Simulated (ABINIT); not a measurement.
# Beyond one shot: CsH (Pm-3m), part 2 of 2

How far does self-consistency move the gap of CsH (Pm-3m)?

ABINIT 10.8.3; LDA and many-body steps on it, plane waves. Known limits of the many-body steps: not at the basis limit; no spin-orbit coupling; coarse k mesh.

So far. Step 17 (Self-consistent COHSEX, cycle 5): Against the cycle before, the gap moves by −0.107 eV.

## (18) Screening, 4×4×4 mesh, 27 bands, screening to 87.1 eV

This step: RPA screening on LDA, plane waves, norm-conserving pseudopotentials.

run.abi reads:

```
acell 3*1.0 Angstrom
rprim 
  3.818408540000 0.000000000000 0.000000000000
  0.000000000000 3.818408540000 0.000000000000
  0.000000000000 0.000000000000 3.818408540000
ntypat 2
znucl 55 1
natom 2
typat 1 2
xred 
  0.000000000000 0.000000000000 0.000000000000
  0.500000000000 0.500000000000 0.500000000000
pp_dirpath "pseudos"
pseudos "Cs.upf, H.upf"
ecut 31
ngkpt 4 4 4
nshiftk 1
shiftk 0 0 0
kptopt 1
chksymbreak 0
istwfk *1
occopt 1
irdwfk 1
optdriver 3
nband 27
ecuteps 3.2
inclvkb 2
awtr 1
symchi 1
gwcalctyp 27
nfreqre 1
nfreqim 0
mbpt_sciss 3.746 eV
nqptdm 1
qptdm 
  0 0 0
indata_prefix "in"
outdata_prefix "out"
tmpdata_prefix "tmp"
```

On the command line:

```sh
$ OMP_NUM_THREADS=1 mpirun -n 4 abinit run.abi > log
```

Elapsed: 2.5 s, on 4 MPI ranks of Intel Xeon Platinum 8488C (Sapphire Rapids), shared host; peak memory 0.13 GiB; 9 s of CPU time.

Numbers from this step:

```yaml
eps_infinity_with_local_fields_on_this_mesh_along_the_program_s_q_direction: 2.737
the_same_without_local_fields: 3.009
plasma_frequency: 15.74 eV
plane_waves_in_the_screening_matrix: 93
```

This screening uses the functional's bands under a rigid shift, the mean opening of the cycle before.

## (19) Screening, 4×4×4 mesh, 27 bands, screening to 87.1 eV

This step: RPA screening on LDA from quasiparticle energies and orbitals, plane waves, norm-conserving pseudopotentials.

Changes to run.abi since step 18:

```diff
@@ -32,6 +32,14 @@
 nfreqim 0
-mbpt_sciss 3.746 eV
-nqptdm 1
+irdqps 1
+nqptdm 9
 qptdm 
-  0 0 0
+  0.2500000000 0.0000000000 0.0000000000
+  0.5000000000 0.0000000000 0.0000000000
+  0.2500000000 0.2500000000 0.0000000000
+  0.5000000000 0.2500000000 0.0000000000
+  0.5000000000 0.5000000000 0.0000000000
+  0.2500000000 0.2500000000 0.2500000000
+  0.5000000000 0.2500000000 0.2500000000
+  0.5000000000 0.5000000000 0.2500000000
+  0.5000000000 0.5000000000 0.5000000000
 indata_prefix "in"
```

mrgscr.stdin reads:

```
2
merged
q0_SCR
out_SCR
1
```

On the command line:

```sh
$ OMP_NUM_THREADS=1 mpirun -n 4 abinit run.abi > log; mrgscr < mrgscr.stdin
```

Wall time 3.8 s (4 MPI ranks); peak memory 0.42 GiB; 14 s of CPU time.

This step gave:

```yaml
plasma_frequency: 15.74 eV
plane_waves_in_the_screening_matrix: 93
```

This screening reads the quasiparticle levels of the cycle before.

## (20) Self-consistent COHSEX, cycle 6

This step: self-consistent COHSEX on LDA, plane waves, norm-conserving pseudopotentials.

Changes to run.abi since step 19:

```diff
@@ -23,14 +23,10 @@
 irdwfk 1
-optdriver 3
+optdriver 4
 nband 27
-ecuteps 3.2
-inclvkb 2
-awtr 1
-symchi 1
 gwcalctyp 27
-nfreqre 1
-nfreqim 0
-irdqps 1
-nqptdm 9
-qptdm 
+ecutsigx 31
+symsigma 0
+nkptgw 10
+kptgw 
+  0.0000000000 0.0000000000 0.0000000000
   0.2500000000 0.0000000000 0.0000000000
@@ -44,2 +40,17 @@
   0.5000000000 0.5000000000 0.5000000000
+bdgw 
+  1 11
+  1 11
+  1 11
+  1 11
+  1 11
+  1 11
+  1 11
+  1 11
+  1 11
+  1 11
+ecuteps 3.2
+irdscr 1
+irdqps 1
+rhoqpmix 0.3
 indata_prefix "in"
```

On the command line:

```sh
$ OMP_NUM_THREADS=1 mpirun -n 4 abinit run.abi > log
```

Run time: 20 s. Hardware: 4 MPI ranks; peak memory 0.95 GiB; 77 s of CPU time.

This step gave:

| Property | Result |
| --- | --- |
| quasiparticle gap on the mesh | 5.757 eV |
| gap of the density functional on the mesh | 2.297 eV |
| k of the valence top | 0.5, 0.5, 0.5 |
| k of the conduction bottom | 0.5, 0, 0 |
| least direct quasiparticle gap on the computed points | 5.964 eV |

Against the cycle before, the gap moves by −0.089 eV.

## (21) Screening, 4×4×4 mesh, 27 bands, screening to 87.1 eV

This step: RPA screening on LDA, plane waves, norm-conserving pseudopotentials.

run.abi reads:

```
acell 3*1.0 Angstrom
rprim 
  3.818408540000 0.000000000000 0.000000000000
  0.000000000000 3.818408540000 0.000000000000
  0.000000000000 0.000000000000 3.818408540000
ntypat 2
znucl 55 1
natom 2
typat 1 2
xred 
  0.000000000000 0.000000000000 0.000000000000
  0.500000000000 0.500000000000 0.500000000000
pp_dirpath "pseudos"
pseudos "Cs.upf, H.upf"
ecut 31
ngkpt 4 4 4
nshiftk 1
shiftk 0 0 0
kptopt 1
chksymbreak 0
istwfk *1
occopt 1
irdwfk 1
optdriver 3
nband 27
ecuteps 3.2
inclvkb 2
awtr 1
symchi 1
gwcalctyp 27
nfreqre 1
nfreqim 0
mbpt_sciss 3.674 eV
nqptdm 1
qptdm 
  0 0 0
indata_prefix "in"
outdata_prefix "out"
tmpdata_prefix "tmp"
```

Wall time 2.4 s (4 MPI ranks); peak memory 0.12 GiB.

This step gave:

```
ε∞ with local fields, on this mesh, along the program's q direction : 2.748
the same without local fields                                       : 3.023
plasma frequency                                                    : 15.74 eV
plane waves in the screening matrix                                 : 93
```

This screening uses the functional's bands under a rigid shift, the mean opening of the cycle before.

## (22) Screening, 4×4×4 mesh, 27 bands, screening to 87.1 eV

This step: RPA screening on LDA from quasiparticle energies and orbitals, plane waves, norm-conserving pseudopotentials.

Changes to run.abi since step 21:

```diff
@@ -32,6 +32,14 @@
 nfreqim 0
-mbpt_sciss 3.674 eV
-nqptdm 1
+irdqps 1
+nqptdm 9
 qptdm 
-  0 0 0
+  0.2500000000 0.0000000000 0.0000000000
+  0.5000000000 0.0000000000 0.0000000000
+  0.2500000000 0.2500000000 0.0000000000
+  0.5000000000 0.2500000000 0.0000000000
+  0.5000000000 0.5000000000 0.0000000000
+  0.2500000000 0.2500000000 0.2500000000
+  0.5000000000 0.2500000000 0.2500000000
+  0.5000000000 0.5000000000 0.2500000000
+  0.5000000000 0.5000000000 0.5000000000
 indata_prefix "in"
```

mrgscr.stdin is that of step 19.

On the command line:

```sh
$ OMP_NUM_THREADS=1 mpirun -n 4 abinit run.abi > log; mrgscr < mrgscr.stdin
```

It took 3.9 s on 4 MPI ranks; peak memory 0.42 GiB.

This step gave:

```yaml
plasma_frequency: 15.74 eV
plane_waves_in_the_screening_matrix: 93
```

This screening reads the quasiparticle levels of the cycle before.

## (23) Self-consistent COHSEX, cycle 7

This step: self-consistent COHSEX on LDA, plane waves, norm-conserving pseudopotentials.

Changes to run.abi since step 22:

```diff
@@ -23,14 +23,10 @@
 irdwfk 1
-optdriver 3
+optdriver 4
 nband 27
-ecuteps 3.2
-inclvkb 2
-awtr 1
-symchi 1
 gwcalctyp 27
-nfreqre 1
-nfreqim 0
-irdqps 1
-nqptdm 9
-qptdm 
+ecutsigx 31
+symsigma 0
+nkptgw 10
+kptgw 
+  0.0000000000 0.0000000000 0.0000000000
   0.2500000000 0.0000000000 0.0000000000
@@ -44,2 +40,17 @@
   0.5000000000 0.5000000000 0.5000000000
+bdgw 
+  1 11
+  1 11
+  1 11
+  1 11
+  1 11
+  1 11
+  1 11
+  1 11
+  1 11
+  1 11
+ecuteps 3.2
+irdscr 1
+irdqps 1
+rhoqpmix 0.3
 indata_prefix "in"
```

On the command line:

```sh
$ OMP_NUM_THREADS=1 mpirun -n 4 abinit run.abi > log
```

Run time: 20 s. Hardware: 4 MPI ranks; peak memory 0.95 GiB; 77 s of CPU time.

This step gave:

```yaml
quasiparticle_gap_on_the_mesh: 5.702 eV
gap_of_the_density_functional_on_the_mesh: 2.297 eV
k_of_the_valence_top: 0.5, 0.5, 0.5
k_of_the_conduction_bottom: 0.5, 0, 0
least_direct_quasiparticle_gap_on_the_computed_points: 5.908 eV
```

Against the cycle before, the gap moves by −0.055 eV.

## (24) Screening, 4×4×4 mesh, 27 bands, screening to 87.1 eV

This step: RPA screening on LDA, plane waves, norm-conserving pseudopotentials.

run.abi reads:

```
acell 3*1.0 Angstrom
rprim 
  3.818408540000 0.000000000000 0.000000000000
  0.000000000000 3.818408540000 0.000000000000
  0.000000000000 0.000000000000 3.818408540000
ntypat 2
znucl 55 1
natom 2
typat 1 2
xred 
  0.000000000000 0.000000000000 0.000000000000
  0.500000000000 0.500000000000 0.500000000000
pp_dirpath "pseudos"
pseudos "Cs.upf, H.upf"
ecut 31
ngkpt 4 4 4
nshiftk 1
shiftk 0 0 0
kptopt 1
chksymbreak 0
istwfk *1
occopt 1
irdwfk 1
optdriver 3
nband 27
ecuteps 3.2
inclvkb 2
awtr 1
symchi 1
gwcalctyp 27
nfreqre 1
nfreqim 0
mbpt_sciss 3.628 eV
nqptdm 1
qptdm 
  0 0 0
indata_prefix "in"
outdata_prefix "out"
tmpdata_prefix "tmp"
```

It took 2.5 s on 4 MPI ranks; peak memory 0.13 GiB; 9.2 s of CPU time.

Numbers from this step:

- ε∞ with local fields, on this mesh, along the program's q direction: 2.756
- the same without local fields: 3.032
- plasma frequency: 15.74 eV
- plane waves in the screening matrix: 93

This screening uses the functional's bands under a rigid shift, the mean opening of the cycle before.

## (25) Screening, 4×4×4 mesh, 27 bands, screening to 87.1 eV

This step: RPA screening on LDA from quasiparticle energies and orbitals, plane waves, norm-conserving pseudopotentials.

Changes to run.abi since step 24:

```diff
@@ -32,6 +32,14 @@
 nfreqim 0
-mbpt_sciss 3.628 eV
-nqptdm 1
+irdqps 1
+nqptdm 9
 qptdm 
-  0 0 0
+  0.2500000000 0.0000000000 0.0000000000
+  0.5000000000 0.0000000000 0.0000000000
+  0.2500000000 0.2500000000 0.0000000000
+  0.5000000000 0.2500000000 0.0000000000
+  0.5000000000 0.5000000000 0.0000000000
+  0.2500000000 0.2500000000 0.2500000000
+  0.5000000000 0.2500000000 0.2500000000
+  0.5000000000 0.5000000000 0.2500000000
+  0.5000000000 0.5000000000 0.5000000000
 indata_prefix "in"
```

mrgscr.stdin is that of step 22.

On the command line:

```sh
$ OMP_NUM_THREADS=1 mpirun -n 4 abinit run.abi > log; mrgscr < mrgscr.stdin
```

The job ended after 3.8 s (4 MPI ranks; peak memory 0.42 GiB).

This step gave:

- plasma frequency: 15.74 eV
- plane waves in the screening matrix: 93

This screening reads the quasiparticle levels of the cycle before.

## (26) Self-consistent COHSEX, cycle 8

This step: self-consistent COHSEX on LDA, plane waves, norm-conserving pseudopotentials.

Changes to run.abi since step 25:

```diff
@@ -23,14 +23,10 @@
 irdwfk 1
-optdriver 3
+optdriver 4
 nband 27
-ecuteps 3.2
-inclvkb 2
-awtr 1
-symchi 1
 gwcalctyp 27
-nfreqre 1
-nfreqim 0
-irdqps 1
-nqptdm 9
-qptdm 
+ecutsigx 31
+symsigma 0
+nkptgw 10
+kptgw 
+  0.0000000000 0.0000000000 0.0000000000
   0.2500000000 0.0000000000 0.0000000000
@@ -44,2 +40,17 @@
   0.5000000000 0.5000000000 0.5000000000
+bdgw 
+  1 11
+  1 11
+  1 11
+  1 11
+  1 11
+  1 11
+  1 11
+  1 11
+  1 11
+  1 11
+ecuteps 3.2
+irdscr 1
+irdqps 1
+rhoqpmix 0.3
 indata_prefix "in"
```

On the command line:

```sh
$ OMP_NUM_THREADS=1 mpirun -n 4 abinit run.abi > log
```

Elapsed: 20 s, on 4 MPI ranks; peak memory 0.95 GiB.

This step gave:

| Property | Result |
| --- | --- |
| quasiparticle gap on the mesh | 5.673 eV |
| gap of the density functional on the mesh | 2.297 eV |
| k of the valence top | 0.5, 0.5, 0.5 |
| k of the conduction bottom | 0.5, 0, 0 |
| least direct quasiparticle gap on the computed points | 5.879 eV |

Against the cycle before, the gap moves by −0.029 eV.

## (27) Screening, 4×4×4 mesh, 27 bands, screening to 87.1 eV

This step: RPA screening on LDA, plane waves, norm-conserving pseudopotentials.

run.abi reads:

```
acell 3*1.0 Angstrom
rprim 
  3.818408540000 0.000000000000 0.000000000000
  0.000000000000 3.818408540000 0.000000000000
  0.000000000000 0.000000000000 3.818408540000
ntypat 2
znucl 55 1
natom 2
typat 1 2
xred 
  0.000000000000 0.000000000000 0.000000000000
  0.500000000000 0.500000000000 0.500000000000
pp_dirpath "pseudos"
pseudos "Cs.upf, H.upf"
ecut 31
ngkpt 4 4 4
nshiftk 1
shiftk 0 0 0
kptopt 1
chksymbreak 0
istwfk *1
occopt 1
irdwfk 1
optdriver 3
nband 27
ecuteps 3.2
inclvkb 2
awtr 1
symchi 1
gwcalctyp 27
nfreqre 1
nfreqim 0
mbpt_sciss 3.604 eV
nqptdm 1
qptdm 
  0 0 0
indata_prefix "in"
outdata_prefix "out"
tmpdata_prefix "tmp"
```

It took 2.4 s on 4 MPI ranks; peak memory 0.12 GiB; 8.8 s of CPU time.

This step gave:

| Property | Result |
| --- | --- |
| ε∞ with local fields, on this mesh, along the program's q direction | 2.760 |
| the same without local fields | 3.037 |
| plasma frequency | 15.74 eV |
| plane waves in the screening matrix | 93 |

This screening uses the functional's bands under a rigid shift, the mean opening of the cycle before.

## (28) Screening, 4×4×4 mesh, 27 bands, screening to 87.1 eV

This step: RPA screening on LDA from quasiparticle energies and orbitals, plane waves, norm-conserving pseudopotentials.

Changes to run.abi since step 27:

```diff
@@ -32,6 +32,14 @@
 nfreqim 0
-mbpt_sciss 3.604 eV
-nqptdm 1
+irdqps 1
+nqptdm 9
 qptdm 
-  0 0 0
+  0.2500000000 0.0000000000 0.0000000000
+  0.5000000000 0.0000000000 0.0000000000
+  0.2500000000 0.2500000000 0.0000000000
+  0.5000000000 0.2500000000 0.0000000000
+  0.5000000000 0.5000000000 0.0000000000
+  0.2500000000 0.2500000000 0.2500000000
+  0.5000000000 0.2500000000 0.2500000000
+  0.5000000000 0.5000000000 0.2500000000
+  0.5000000000 0.5000000000 0.5000000000
 indata_prefix "in"
```

mrgscr.stdin is that of step 25.

On the command line:

```sh
$ OMP_NUM_THREADS=1 mpirun -n 4 abinit run.abi > log; mrgscr < mrgscr.stdin
```

Run time: 3.8 s. Hardware: 4 MPI ranks; peak memory 0.42 GiB; 15 s of CPU time.

This step gave:

* plasma frequency: 15.74 eV
* plane waves in the screening matrix: 93

This screening reads the quasiparticle levels of the cycle before.

## (29) Self-consistent COHSEX, cycle 9

This step: self-consistent COHSEX on LDA, plane waves, norm-conserving pseudopotentials.

Changes to run.abi since step 28:

```diff
@@ -23,14 +23,10 @@
 irdwfk 1
-optdriver 3
+optdriver 4
 nband 27
-ecuteps 3.2
-inclvkb 2
-awtr 1
-symchi 1
 gwcalctyp 27
-nfreqre 1
-nfreqim 0
-irdqps 1
-nqptdm 9
-qptdm 
+ecutsigx 31
+symsigma 0
+nkptgw 10
+kptgw 
+  0.0000000000 0.0000000000 0.0000000000
   0.2500000000 0.0000000000 0.0000000000
@@ -44,2 +40,17 @@
   0.5000000000 0.5000000000 0.5000000000
+bdgw 
+  1 11
+  1 11
+  1 11
+  1 11
+  1 11
+  1 11
+  1 11
+  1 11
+  1 11
+  1 11
+ecuteps 3.2
+irdscr 1
+irdqps 1
+rhoqpmix 0.3
 indata_prefix "in"
```

On the command line:

```sh
$ OMP_NUM_THREADS=1 mpirun -n 4 abinit run.abi > log
```

Elapsed: 20 s, on 4 MPI ranks; peak memory 0.95 GiB; 78 s of CPU time.

Numbers from this step:

```yaml
quasiparticle_gap_on_the_mesh: 5.662 eV
gap_of_the_density_functional_on_the_mesh: 2.297 eV
k_of_the_valence_top: 0.5, 0.5, 0.5
k_of_the_conduction_bottom: 0.5, 0, 0
least_direct_quasiparticle_gap_on_the_computed_points: 5.868 eV
```

Against the cycle before, the gap moves by −0.011 eV.

## (30) The runs together

Times are wall times on 4 MPI ranks of Intel Xeon Platinum 8488C (Sapphire Rapids), shared host, good to a factor of about two. A run's time includes the screening step that it read.

```tsv
run	mesh	bands	screening cutoff (eV)	DFT gap (eV)	gap on the mesh (eV)	direct (eV)	ε∞ used	time
G0W0	4×4×4	27	87.1	2.297	4.227	4.365	3.83	7.8 s
self-consistent COHSEX, cycle 1	4×4×4	27	87.1	2.297	4.967	5.181	3.83	24 s
self-consistent COHSEX, cycle 2	4×4×4	27	87.1	2.297	5.848	6.054	2.89	26 s
self-consistent COHSEX, cycle 3	4×4×4	27	87.1	2.297	6.015	6.221	2.74	26 s
self-consistent COHSEX, cycle 4	4×4×4	27	87.1	2.297	5.953	6.160	2.72	26 s
self-consistent COHSEX, cycle 5	4×4×4	27	87.1	2.297	5.846	6.053	2.72	26 s
self-consistent COHSEX, cycle 6	4×4×4	27	87.1	2.297	5.757	5.964	2.74	26 s
self-consistent COHSEX, cycle 7	4×4×4	27	87.1	2.297	5.702	5.908	2.75	26 s
self-consistent COHSEX, cycle 8	4×4×4	27	87.1	2.297	5.673	5.879	2.76	26 s
self-consistent COHSEX, cycle 9	4×4×4	27	87.1	2.297	5.662	5.868	2.76	26 s
```

## (31) Results

```json
{"G0W0": "4.227 eV", "self-consistent COHSEX, cycle 1": "4.967 eV", "self-consistent COHSEX, cycle 2": "5.848 eV", "self-consistent COHSEX, cycle 3": "6.015 eV", "self-consistent COHSEX, cycle 4": "5.953 eV", "self-consistent COHSEX, cycle 5": "5.846 eV", "self-consistent COHSEX, cycle 6": "5.757 eV", "self-consistent COHSEX, cycle 7": "5.702 eV", "self-consistent COHSEX, cycle 8": "5.673 eV", "self-consistent COHSEX, cycle 9": "5.662 eV", "known limits": "not at the basis limit; no spin-orbit coupling; coarse k mesh"}
```

Only the bands that the input lists are updated; the others, empty or deep, keep the functional's energies or take a rigid shift. Self-consistent COHSEX ends at 5.66 eV, +1.43 eV from G0W0, after 9 cycles that took 3.8 min beside the first screening; the last moved the gap by 0.011 eV. Bands and cutoff are finite, so the gap is not at the basis limit. The miss can reach some tenths of an eV and take either sign; the mesh is an error of its own. The 4×4×4 mesh is coarse for this cell, which bears on the long-range parts of exchange and screening. In the updated screening the q = 0 part is built from Kohn-Sham bands under a rigid shift, the other q from the quasiparticle levels. The many-body steps are scalar-relativistic: spin-orbit coupling is not in them.

[Paths, hosts, dates, memory and timing lines, banners, echoed tables and standing remarks are left out of the program output.]

[Logs are printed without paths, hosts, clocks, repeated set-up lines and the standing remarks that a program may print on its own settings, such as how far it seeks lower states.]

[Runs of the session that timed out or met a known fault of the program may be left out.]

[Hosts, paths, dates, database ids (printed as entryN), source tags and the programs' standing remarks are cut or masked in the printed files.]

[G0W0 gaps are taken among the corrected bands and points alone; a level outside them can change the order at an edge.]

[Where the unnamed code stands beside ABINIT at settings called matched, ABINIT's density can come from a denser mesh and the files from another edition; pairs whose starting gaps differed by over 0.03 eV were left out, so agreement reads better than it is.]
